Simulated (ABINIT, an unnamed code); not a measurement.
# AlAs (F-43m): zone-centre phonons, part 2 of 4

Wanted: the vibrations of AlAs (F-43m) at Γ, by two programs.

ABINIT 10.8.3; DFT PBEsol, scalar-relativistic, plane waves, PseudoDojo norm-conserving pseudopotentials.

So far. Step 3 (Ground state): The cell stands at -0.82 GPa: the relaxation ran with a smoothed cutoff, and the difference is a stress of the finite basis. Step 5 (Zone-centre response): The acoustic modes at Γ come out as far as 1.1 cm⁻¹ from zero, where they should vanish, a small numerical error; the Born charges miss their sum rule by 0.083 e, too much: mesh or cutoff is short for the field response. The relaxed cell has a = 5.674 Å (conventional setting).

### 6. Modes with the sum rule

anaddb reads the merged derivatives, imposes the acoustic sum rule and charge neutrality, and adds the LO-TO term along chosen directions.

Contents of anaddb.abi:

```
ddb_filepath "gamma_DDB"
output_file "anaddb.abo"
outdata_prefix "anaddb"
asr 1
chneut 1
enunit 2
eivec 1
nph1l 1
qph1l 0.0 0.0 0.0 1.0
dieflag 1
nph2l 3
qph2l 
    1.0 0.0 0.0 0.0
    0.0 0.0 1.0 0.0
    1.0 1.0 1.0 0.0
```

Contents of mrgddb.in:

```
gamma_DDB
merged
2
dfpt_gammao_DS2_DDB
gso_DDB
```

On the command line:

```console
> mrgddb < mrgddb.in > mrgddb.log
> OMP_NUM_THREADS=1 anaddb anaddb.abi > anaddb.log
```

Numbers of over 12 decimals in the logs are rounded to 6 here.

anaddb.abo, the main output file:

```text
[banners, grids, parts of the stress and lines that vanish by symmetry left out]
-outvars_anaddb: echo values of input variables ----------------------

 Flags :
[...]
Dielectric Tensor and Effective Charges
[...]
Effective charge tensors after
[...]
Phonon wavevector (reduced coordinates) :  0.00000  0.00000  0.00000
 Phonon energies in Hartree :
[...]
Phonon energies in meV     :
-  0.000000E+00  0.000000E+00  0.000000E+00  4.388202E+01  4.388202E+01
-  4.388202E+01
 Phonon frequencies in cm-1    :
-  0.000000E+00  0.000000E+00  0.000000E+00  3.539323E+02  3.539323E+02
-  3.539323E+02
 Phonon frequencies in Thz     :
-  0.000000E+00  0.000000E+00  0.000000E+00  1.061062E+01  1.061062E+01
-  1.061062E+01
 Phonon energies in Kelvin  :
-  0.000000E+00  0.000000E+00  0.000000E+00  5.092297E+02  5.092297E+02
-  5.092297E+02
[...]
-  1  0.00000000E+00  0.00000000E+00  2.32020416E-03
-     0.00000000E+00  0.00000000E+00  0.00000000E+00
-  2  0.00000000E+00  0.00000000E+00  2.32020407E-03
-     0.00000000E+00  0.00000000E+00  0.00000000E+00
[...]
-  1  0.00000000E+00 -2.32020416E-03  0.00000000E+00
-     0.00000000E+00  0.00000000E+00  0.00000000E+00
-  2  0.00000000E+00 -2.32020407E-03  0.00000000E+00
-     0.00000000E+00  0.00000000E+00  0.00000000E+00
[...]
-  1  2.32020416E-03  0.00000000E+00  0.00000000E+00
-     0.00000000E+00  0.00000000E+00  0.00000000E+00
-  2  2.32020407E-03  0.00000000E+00  0.00000000E+00
-     0.00000000E+00  0.00000000E+00  0.00000000E+00
[...]
-  1  1.31110300E-07  1.76255938E-07 -3.86630684E-03
-     0.00000000E+00  0.00000000E+00  0.00000000E+00
-  2  0.00000000E+00  0.00000000E+00  1.39237452E-03
-     0.00000000E+00  0.00000000E+00  0.00000000E+00
[...]
-  1  1.86087931E-07  3.86630684E-03  1.76262248E-07
-     0.00000000E+00  0.00000000E+00  0.00000000E+00
-  2  0.00000000E+00 -1.39237452E-03  0.00000000E+00
-     0.00000000E+00  0.00000000E+00  0.00000000E+00
[...]
-  1  3.86630684E-03 -1.86093908E-07  1.31101816E-07
-     0.00000000E+00  0.00000000E+00  0.00000000E+00
-  2 -1.39237452E-03  0.00000000E+00  0.00000000E+00
-     0.00000000E+00  0.00000000E+00  0.00000000E+00
[...]
-     1         -0.000000     0.000000     0.000000     0.000000
-     2          0.000000    -0.000000     0.000000     0.000000
-     3          0.000000     0.000000    -0.000000     0.000000
-     4          0.000093     0.000126    -2.754823     2.754823
-     5          0.000133     2.754823     0.000126     2.754823
-     6          2.754823    -0.000133     0.000093     2.754823
[...]
-   1     Real    0.0000E+00  0.0000E+00  0.0000E+00  0.0000E+00  0.0000E+00  0.0000E+00  0.0000E+00
[...]
-   2     Real    0.0000E+00  0.0000E+00  0.0000E+00  0.0000E+00  0.0000E+00  0.0000E+00  0.0000E+00
[...]
-   3     Real    0.0000E+00  0.0000E+00  0.0000E+00  0.0000E+00  0.0000E+00  0.0000E+00  0.0000E+00
[...]
-   4     Real    1.4737E-13  2.6634E-13  1.2816E-04  1.9812E-13 -4.3459E-09 -5.8424E-09  1.2816E-04
[...]
-   5     Real    2.9688E-13  1.2816E-04  2.6636E-13  6.1683E-09  2.8121E-13  5.8426E-09  1.2816E-04
[...]
-   6     Real    1.2816E-04  2.9690E-13  1.4736E-13 -6.1685E-09  4.3456E-09 -2.0917E-13  1.2816E-04
[...]
Phonon at Gamma, with non-analyticity in the
[...]
Phonon energies in Hartree :
[...]
Phonon energies in meV     :
-  0.000000E+00  0.000000E+00  0.000000E+00  4.388202E+01  4.388202E+01
-  4.807017E+01
 Phonon frequencies in cm-1    :
-  0.000000E+00  0.000000E+00  0.000000E+00  3.539323E+02  3.539323E+02
-  3.877121E+02
 Phonon frequencies in Thz     :
-  0.000000E+00  0.000000E+00  0.000000E+00  1.061062E+01  1.061062E+01
-  1.162332E+01
 Phonon energies in Kelvin  :
-  0.000000E+00  0.000000E+00  0.000000E+00  5.092297E+02  5.092297E+02
-  5.578312E+02
[...]
-  1  0.00000000E+00  0.00000000E+00  2.32020416E-03
-     0.00000000E+00  0.00000000E+00  0.00000000E+00
-  2  0.00000000E+00  0.00000000E+00  2.32020407E-03
-     0.00000000E+00  0.00000000E+00  0.00000000E+00
[...]
Phonon at Gamma, with non-analyticity in the
[...]
Phonon energies in Hartree :
[...]
Phonon energies in meV     :
-  0.000000E+00  0.000000E+00  0.000000E+00  4.388202E+01  4.388202E+01
-  4.807017E+01
 Phonon frequencies in cm-1    :
-  0.000000E+00  0.000000E+00  0.000000E+00  3.539323E+02  3.539323E+02
-  3.877121E+02
 Phonon frequencies in Thz     :
-  0.000000E+00  0.000000E+00  0.000000E+00  1.061062E+01  1.061062E+01
-  1.162332E+01
 Phonon energies in Kelvin  :
-  0.000000E+00  0.000000E+00  0.000000E+00  5.092297E+02  5.092297E+02
-  5.578312E+02
[...]
Phonon at Gamma, with non-analyticity in the
[...]
Phonon energies in Hartree :
[...]
Phonon energies in meV     :
-  0.000000E+00  0.000000E+00  0.000000E+00  4.388202E+01  4.388202E+01
-  4.807017E+01
 Phonon frequencies in cm-1    :
-  0.000000E+00  0.000000E+00  0.000000E+00  3.539323E+02  3.539323E+02
-  3.877121E+02
 Phonon frequencies in Thz     :
-  0.000000E+00  0.000000E+00  0.000000E+00  1.061062E+01  1.061062E+01
-  1.162332E+01
 Phonon energies in Kelvin  :
-  0.000000E+00  0.000000E+00  0.000000E+00  5.092297E+02  5.092297E+02
-  5.578312E+02
[...]
-  1  0.00000000E+00  2.32020414E-03  2.23414463E-07
-     0.00000000E+00  0.00000000E+00  0.00000000E+00
-  2  0.00000000E+00  2.32020407E-03  2.23419142E-07
-     0.00000000E+00  0.00000000E+00  0.00000000E+00
[...]
-  1  2.32020416E-03  0.00000000E+00  0.00000000E+00
-     0.00000000E+00  0.00000000E+00  0.00000000E+00
-  2  2.32020408E-03  0.00000000E+00  0.00000000E+00
-     0.00000000E+00  0.00000000E+00  0.00000000E+00
[...]
-  1  5.66752942E-04  2.40609516E-03 -2.97284810E-03
-     0.00000000E+00  0.00000000E+00  0.00000000E+00
-  2 -2.04104947E-04 -8.66507942E-04  1.07061289E-03
-     0.00000000E+00  0.00000000E+00  0.00000000E+00
[...]
-  1  3.10553434E-03 -2.04358962E-03 -1.06194473E-03
-     0.00000000E+00  0.00000000E+00  0.00000000E+00
-  2 -1.11839723E-03  7.35958686E-04  3.82438548E-04
-     0.00000000E+00  0.00000000E+00  0.00000000E+00
[...]
Direction                     Dielectric constant
[...]
0.00000   0.00000   1.00000     12.05633401
   1.00000   1.00000   1.00000     12.05633401
-
```

Read from the output:

| Item | Value |
| --- | --- |
| miss of the charge sum rule | 0.08253 e |
| mean static dielectric constant | 12.06 |
| highest mode moved by the LO-TO term | 387.7 cm⁻¹ |

No LO-TO term; unit eigenvectors of the mass-weighted matrix, from anaddb's displacements. The modes at Γ (shares of kinetic energy by element, %):

```csv
mode,frequency (cm⁻¹),symmetry,Al %,As %
1,0.0,acoustic,26,74
2,0.0,acoustic,26,74
3,0.0,acoustic,26,74
4,353.9,T2,74,26
5,353.9,T2,74,26
6,353.9,T2,74,26
```

Displacements in mode 5 (353.9 cm⁻¹), the largest set to 1:
```
Al1  0.00  1.00  0.00
As2  0.00 -0.36  0.00
```

Trace of the oscillator strength, degenerate modes summed. Lines of the infrared spectrum (strongest = 100):

```csv
position (cm⁻¹),lines merged,"IR intensity, relative"
354,3,100
```

Static dielectric tensor (ions relaxed, fixed cell):

```
12.06  0.00  0.00
 0.00 12.06  0.00
 0.00  0.00 12.06
```

Before neutrality was imposed the Born charges missed it by 0.083 e, so ε₀, the LO modes and the intensities above are not converged in mesh or cutoff.

### 7. Phonons on a q mesh

Linear response treats each wavevector in the unit cell, with no supercell; the 2×2×2 mesh fixes the range of the force constants to be had.

Contents of dfpt_q.abi:

```
ndtset 2

# wavevectors
qpt1 0.5 0.0 0.0
qpt2 0.5 0.5 0.0

# displacements
getwfk_filepath "gso_WFK"
getwfq_filepath "gso_WFK"
kptopt 3
nqpt 1
rfphon 1
rfatpol 1 2
rfdir 1 1 1
tolvrs 1.0d-10
prtwf 0

# basis, mesh and filling
ecut 38.0
ngkpt 8 8 8
nshiftk 1
shiftk 0.0 0.0 0.0
istwfk *1
occopt 1
nband 9
nstep 100
diemac 9.0
prtebands 0
prtgsr 0
useylm 1

# cell and atoms
acell 3*1.0 Angstrom
rprim 
    0.0 2.837056369 2.837056369
    2.837056369 0.0 2.837056369
    2.837056369 2.837056369 0.0
ntypat 2
znucl 13 33
natom 2
typat 1 2
xred 
    0.0 0.0 0.0
    0.25 0.25 0.25
pp_dirpath "./pseudo"
pseudos "Al.upf, As.upf"
```

On the command line:

```console
> OMP_NUM_THREADS=1 mpirun -n 8 abinit dfpt_q.abi > dfpt_q.log
```

dfpt_q.abo, the main output file:

```text
[banners, grids, parts of the stress and lines that vanish by symmetry left out]
- input  file    -> dfpt_q.abi
- output file    -> dfpt_q.abo
- root for input  files -> dfpt_qi
[...]
DATASET    1 : space group F-4 3 m (#216); Bravais cF (face-center cubic)
[...]
nfft =       91125          nkpt =         512
[...]
DATASET    2 : space group F-4 3 m (#216); Bravais cF (face-center cubic)
[...]
nfft =       91125          nkpt =         512
[...]
== DATASET  1 ==================================================================
[...]
cutoff_energies: {ecut:  38.0, pawecutdg:  -1.0, }
[...]
Perturbation : displacement of atom   1   along direction   1
[...]
-ETOT  1   7.738092     -4.126E+01 3.632E-01 1.816E+04
 ETOT  2   6.881198     -8.569E-01 6.915E-03 1.534E+03
 ETOT  3   6.810340     -7.086E-02 1.110E-03 2.282E+02
 ETOT  4   6.794550     -1.579E-02 1.217E-04 1.082E+01
 ETOT  5   6.793595     -9.553E-04 5.243E-06 1.541E-01
[...]
At SCF step   12       vres2   =  3.15E-11 < tolvrs=  1.00E-10 =>converged.
[...]
Perturbation : displacement of atom   1   along direction   2
[...]
-ETOT  1   5.356005     -3.150E+01 3.295E-01 5.038E+02
[...]
At SCF step   11       vres2   =  1.15E-11 < tolvrs=  1.00E-10 =>converged.
[...]
Perturbation : displacement of atom   2   along direction   1
[...]
-ETOT  1   19.621340967260     -5.649E+04 4.199E+01 2.371E+04
[...]
At SCF step   13       vres2   =  9.33E-12 < tolvrs=  1.00E-10 =>converged.
[...]
Perturbation : displacement of atom   2   along direction   2
[...]
-ETOT  1   17.229845875705     -5.619E+04 4.203E+01 1.440E+03
[...]
At SCF step   11       vres2   =  6.59E-11 < tolvrs=  1.00E-10 =>converged.
[...]
Phonon wavevector (reduced coordinates) :  0.50000  0.00000  0.00000
 Phonon energies in Hartree :
[...]
Phonon frequencies in cm-1    :
-  6.970087E+01  6.970087E+01  2.065003E+02  3.435724E+02  3.435724E+02
-  3.616749E+02
[...]
== DATASET  2 ==================================================================
[...]
cutoff_energies: {ecut:  38.0, pawecutdg:  -1.0, }
[...]
Perturbation : displacement of atom   1   along direction   1
[...]
-ETOT  1   7.014311     -3.773E+01 3.297E-01 3.934E+03
[...]
At SCF step   12       vres2   =  8.03E-13 < tolvrs=  1.00E-10 =>converged.
[...]
Perturbation : displacement of atom   2   along direction   1
[...]
-ETOT  1   18.863933090922     -5.639E+04 4.199E+01 1.063E+04
[...]
ETOT 11   6.483110     -2.619E-10 4.350E-13 3.762E-10
 ETOT 12   6.483110      7.276E-11 1.062E-14 3.819E-11
 At SCF step   12       vres2   =  3.82E-11 < tolvrs=  1.00E-10 =>converged.
[...]
Phonon wavevector (reduced coordinates) :  0.50000  0.50000  0.00000
 Phonon energies in Hartree :
[...]
Phonon frequencies in cm-1    :
-  9.303575E+01  9.303575E+01  2.098443E+02  3.273715E+02  3.273715E+02
-  3.829452E+02
[...]
strten1     0.0000000000E+00  0.0000000000E+00  0.0000000000E+00
           strten2     0.0000000000E+00  0.0000000000E+00  0.0000000000E+00
================================================================================
```

Numbers from this step:

* lowest mode on the q mesh (acoustic ones at the zone centre apart): 69.7 cm⁻¹

Frequencies (cm⁻¹) before the sum rule at the irreducible wavevectors but Γ, which is solved apart; negative means imaginary. Frequencies by wavevector:

```csv
q (fractions),star,mode 1,mode 2,mode 3,mode 4,mode 5,mode 6
0.5 0 0,4,69.7,69.7,206.5,343.6,343.6,361.7
0.5 0.5 0,3,93.04,93.04,209.8,327.4,327.4,382.9
```

### 8. Interpolated phonon bands

anaddb transforms the dynamical matrices to force constants, with the dipole-dipole part treated apart, and back along the path; points of the mesh come back as solved, but for the sum rule and, in polar crystals, the LO-TO term at Γ; the rest is interpolation.

Contents of anaddb.abi:

```
ddb_filepath "all_DDB"
output_file "anaddb.abo"
outdata_prefix "anaddb"
ifcflag 1
ngqpt 2 2 2
nqshft 1
q1shft 0.0 0.0 0.0
asr 1
chneut 1
dipdip 1
dipquad 0
quadquad 0
enunit 0
eivec 0
nph1l 62
qph1l 
    -5.0d-06 -5.0d-06 0.0 1.0
    -0.05 -0.05 0.0 1.0
    -0.1 -0.1 0.0 1.0
    -0.15 -0.15 0.0 1.0
    -0.2 -0.2 0.0 1.0
    -0.25 -0.25 0.0 1.0
    -0.3 -0.3 0.0 1.0
    -0.35 -0.35 0.0 1.0
    -0.4 -0.4 0.0 1.0
    -0.45 -0.45 0.0 1.0
    -0.5 -0.5 0.0 1.0
    -0.4875 -0.4875 0.025 1.0
    -0.475 -0.475 0.05 1.0
    -0.4625 -0.4625 0.075 1.0
    -0.45 -0.45 0.1 1.0
    -0.4375 -0.4375 0.125 1.0
    -0.425 -0.425 0.15 1.0
    -0.4125 -0.4125 0.175 1.0
    -0.4 -0.4 0.2 1.0
    -0.3875 -0.3875 0.225 1.0
    -0.375 -0.375 0.25 1.0
    -0.375 0.0 0.375 1.0
    -0.3375 0.0 0.3375 1.0
    -0.3 0.0 0.3 1.0
    -0.2625 0.0 0.2625 1.0
    -0.225 0.0 0.225 1.0
    -0.1875 0.0 0.1875 1.0
    -0.15 0.0 0.15 1.0
    -0.1125 0.0 0.1125 1.0
    -0.075 0.0 0.075 1.0
    -0.0375 0.0 0.0375 1.0
    0.0 0.0 5.0d-06 1.0
    0.0 0.0 0.05 1.0
    0.0 0.0 0.1 1.0
    0.0 0.0 0.15 1.0
    0.0 0.0 0.2 1.0
    0.0 0.0 0.25 1.0
    0.0 0.0 0.3 1.0
    0.0 0.0 0.35 1.0
    0.0 0.0 0.4 1.0
    0.0 0.0 0.45 1.0
    0.0 0.0 0.5 1.0
    -0.05 -0.025 0.475 1.0
    -0.1 -0.05 0.45 1.0
    -0.15 -0.075 0.425 1.0
    -0.2 -0.1 0.4 1.0
    -0.25 -0.125 0.375 1.0
    -0.3 -0.15 0.35 1.0
    -0.35 -0.175 0.325 1.0
    -0.4 -0.2 0.3 1.0
    -0.45 -0.225 0.275 1.0
    -0.5 -0.25 0.25 1.0
    -0.5 -0.275 0.225 1.0
    -0.5 -0.3 0.2 1.0
    -0.5 -0.325 0.175 1.0
    -0.5 -0.35 0.15 1.0
    -0.5 -0.375 0.125 1.0
    -0.5 -0.4 0.1 1.0
    -0.5 -0.425 0.075 1.0
    -0.5 -0.45 0.05 1.0
    -0.5 -0.475 0.025 1.0
    -0.5 -0.5 0.0 1.0
```

Contents of mrgddb.in:

```
all_DDB
merged
3
dfpt_gammao_DS2_DDB
dfpt_qo_DS1_DDB
dfpt_qo_DS2_DDB
```

On the command line:

```console
> mrgddb < mrgddb.in > mrgddb.log
> OMP_NUM_THREADS=1 anaddb anaddb.abi > anaddb.log
```

anaddb.abo, the main output file:

```text
[banners, grids, parts of the stress and lines that vanish by symmetry left out]
-outvars_anaddb: echo values of input variables ----------------------

 Flags :
[...]
Dielectric Tensor and Effective Charges
[...]
Effective charge tensors after
[...]
Phonon wavevector (reduced coordinates) : -0.00000 -0.00000  0.00000
 Phonon energies in Hartree :
[...]
Phonon frequencies in cm-1    :
-  0.000000E+00  0.000000E+00  3.292288E-03  3.539323E+02  3.539323E+02
-  3.877121E+02
[...]
Phonon wavevector (reduced coordinates) : -0.05000 -0.05000  0.00000
 Phonon energies in Hartree :
[...]
Phonon frequencies in cm-1    :
-  1.398715E+01  1.398715E+01  3.252104E+01  3.533549E+02  3.533549E+02
-  3.876685E+02
[...]
Phonon wavevector (reduced coordinates) : -0.10000 -0.10000  0.00000
 Phonon energies in Hartree :
[...]
Phonon frequencies in cm-1    :
-  2.769659E+01  2.769659E+01  6.424923E+01  3.516610E+02  3.516610E+02
-  3.875276E+02
[...]
Phonon wavevector (reduced coordinates) : -0.15000 -0.15000  0.00000
 Phonon energies in Hartree :
[...]
Phonon frequencies in cm-1    :
-  4.084856E+01  4.084856E+01  9.442168E+01  3.489676E+02  3.489676E+02
-  3.872624E+02
[...]
Phonon wavevector (reduced coordinates) : -0.20000 -0.20000  0.00000
 Phonon energies in Hartree :
[...]
Phonon frequencies in cm-1    :
-  5.315865E+01  5.315865E+01  1.223281E+02  3.454743E+02  3.454743E+02
-  3.868392E+02
  Phonon wavevector (reduced coordinates) : -0.25000 -0.25000  0.00000
 Phonon energies in Hartree :
[...]
Phonon frequencies in cm-1    :
-  6.433520E+01  6.433520E+01  1.473215E+02  3.414649E+02  3.414649E+02
-  3.862361E+02
  Phonon wavevector (reduced coordinates) : -0.30000 -0.30000  0.00000
 Phonon energies in Hartree :
[...]
Phonon frequencies in cm-1    :
-  7.407864E+01  7.407864E+01  1.688144E+02  3.373015E+02  3.373015E+02
-  3.854659E+02
  Phonon wavevector (reduced coordinates) : -0.35000 -0.35000  0.00000
 Phonon energies in Hartree :
[...]
Phonon frequencies in cm-1    :
-  8.208644E+01  8.208644E+01  1.862686E+02  3.334038E+02  3.334038E+02
-  3.845995E+02
  Phonon wavevector (reduced coordinates) : -0.40000 -0.40000  0.00000
 Phonon energies in Hartree :
[...]
Phonon frequencies in cm-1    :
-  8.806823E+01  8.806823E+01  1.991898E+02  3.302081E+02  3.302081E+02
-  3.837740E+02
  Phonon wavevector (reduced coordinates) : -0.45000 -0.45000  0.00000
 Phonon energies in Hartree :
[...]
Phonon frequencies in cm-1    :
-  9.177367E+01  9.177367E+01  2.071491E+02  3.281055E+02  3.281055E+02
-  3.831694E+02
  Phonon wavevector (reduced coordinates) : -0.50000 -0.50000  0.00000
 Phonon energies in Hartree :
[...]
Phonon frequencies in cm-1    :
-  9.302959E+01  9.302959E+01  2.098399E+02  3.273715E+02  3.273715E+02
-  3.829461E+02
  Phonon wavevector (reduced coordinates) : -0.48750 -0.48750  0.02500
 Phonon energies in Hartree :
[...]
Phonon frequencies in cm-1    :
-  9.297237E+01  9.383641E+01  2.097207E+02  3.274048E+02  3.274296E+02
-  3.827623E+02
  Phonon wavevector (reduced coordinates) : -0.47500 -0.47500  0.05000
 Phonon energies in Hartree :
[...]
Phonon frequencies in cm-1    :
-  9.280055E+01  9.618317E+01  2.093663E+02  3.275038E+02  3.276034E+02
-  3.822173E+02
  Phonon wavevector (reduced coordinates) : -0.46250 -0.46250  0.07500
 Phonon energies in Hartree :
[...]
Phonon frequencies in cm-1    :
-  9.251369E+01  9.986607E+01  2.087863E+02  3.276654E+02  3.278906E+02
-  3.813291E+02
[...]
-  6.969233E+01  6.969233E+01  2.064961E+02  3.435724E+02  3.435724E+02
-  3.616757E+02
  Phonon wavevector (reduced coordinates) : -0.05000 -0.02500  0.47500
 Phonon energies in Hartree :
[...]
Phonon frequencies in cm-1    :
-  7.014353E+01  7.346822E+01  2.061051E+02  3.433264E+02  3.435521E+02
-  3.614473E+02
  Phonon wavevector (reduced coordinates) : -0.10000 -0.05000  0.45000
 Phonon energies in Hartree :
[...]
Phonon frequencies in cm-1    :
-  7.154286E+01  8.334054E+01  2.049692E+02  3.425290E+02  3.434298E+02
-  3.609278E+02
  Phonon wavevector (reduced coordinates) : -0.15000 -0.07500  0.42500
 Phonon energies in Hartree :
[...]
Phonon frequencies in cm-1    :
-  7.400451E+01  9.634892E+01  2.032089E+02  3.410437E+02  3.430850E+02
-  3.605123E+02
  Phonon wavevector (reduced coordinates) : -0.20000 -0.10000  0.40000
 Phonon energies in Hartree :
[...]
Phonon frequencies in cm-1    :
-  7.765131E+01  1.097970E+02  2.010614E+02  3.388316E+02  3.424526E+02
-  3.605353E+02
  Phonon wavevector (reduced coordinates) : -0.25000 -0.12500  0.37500
 Phonon energies in Hartree :
[...]
Phonon frequencies in cm-1    :
-  8.254199E+01  1.216082E+02  1.989313E+02  3.361512E+02  3.415510E+02
-  3.610282E+02
  Phonon wavevector (reduced coordinates) : -0.30000 -0.15000  0.35000
 Phonon energies in Hartree :
[...]
Phonon frequencies in cm-1    :
[...]
Phonon wavevector (reduced coordinates) : -0.50000 -0.47500  0.02500
 Phonon energies in Hartree :
[...]
Phonon frequencies in cm-1    :
-  9.351569E+01  9.403865E+01  2.096023E+02  3.274110E+02  3.275148E+02
-  3.825792E+02
  Phonon wavevector (reduced coordinates) : -0.50000 -0.50000  0.00000
 Phonon energies in Hartree :
[...]
Phonon frequencies in cm-1    :
-  9.302959E+01  9.302959E+01  2.098399E+02  3.273715E+02  3.273715E+02
-  3.829461E+02
-
```

Numbers from this step:

| Property | Result |
| --- | --- |
| lowest frequency on the path | 0 cm⁻¹ |

Anaddb, dipole-dipole term. Phonon branches along the path, in cm⁻¹:

```csv
point,branch 1,branch 2,branch 3,branch 4,branch 5,branch 6
Γ,0,0,0,354,354,388
halfway,64,64,147,342,342,386
X,93,93,210,327,327,383
halfway,92,110,207,328,329,379
U,87,137,200,330,333,369
jump to K,87,137,200,330,333,369
halfway,55,94,149,346,348,372
Γ,0,0,0,354,354,388
halfway,49,49,141,349,349,377
L,70,70,206,344,344,362
halfway,82,122,199,336,342,361
W,113,129,199,329,337,364
halfway,103,112,205,328,331,375
X,93,93,210,327,327,383
```

The phonon branches as a text plot (rows in cm⁻¹):

```
    380 |****************       **************               ****
    363 |                *******              ***************
    347 |*******             ***************************
    331 |       *************                        ************
    315 |
    299 |
    283 |
    267 |
    250 |
    234 |
    218 |
    202 |         **********                   ******************
    186 |        *          ***               *
    170 |       *              *             *
    153 |      *                *
    137 |                ******             *          ****
    121 |    **         *      * *         *          *   ****
    105 |              *          **                 *   * ****
     89 |   *    ***********    *         *        ** ***      **
     73 |       *           ***  *  *          *******
     57 |  * ***               ** **     *  ***
     40 | * *                    *****     *
     24 |  *                        **  ***
      8 |**                          ****
         Γ           X  U|K            Γ         L        W     X
```

All branches are real along the path.

[end of part 2 of 4]

[Host names and launcher messages were left out of these logs when they were recorded.]

[Logs are printed without paths, hosts, clocks, repeated set-up lines and the standing remarks that a program may print on its own settings, such as how far it seeks lower states.]

[Hosts, paths, dates, database ids (printed as entryN), source tags and the programs' standing remarks are cut or masked in the printed files.]
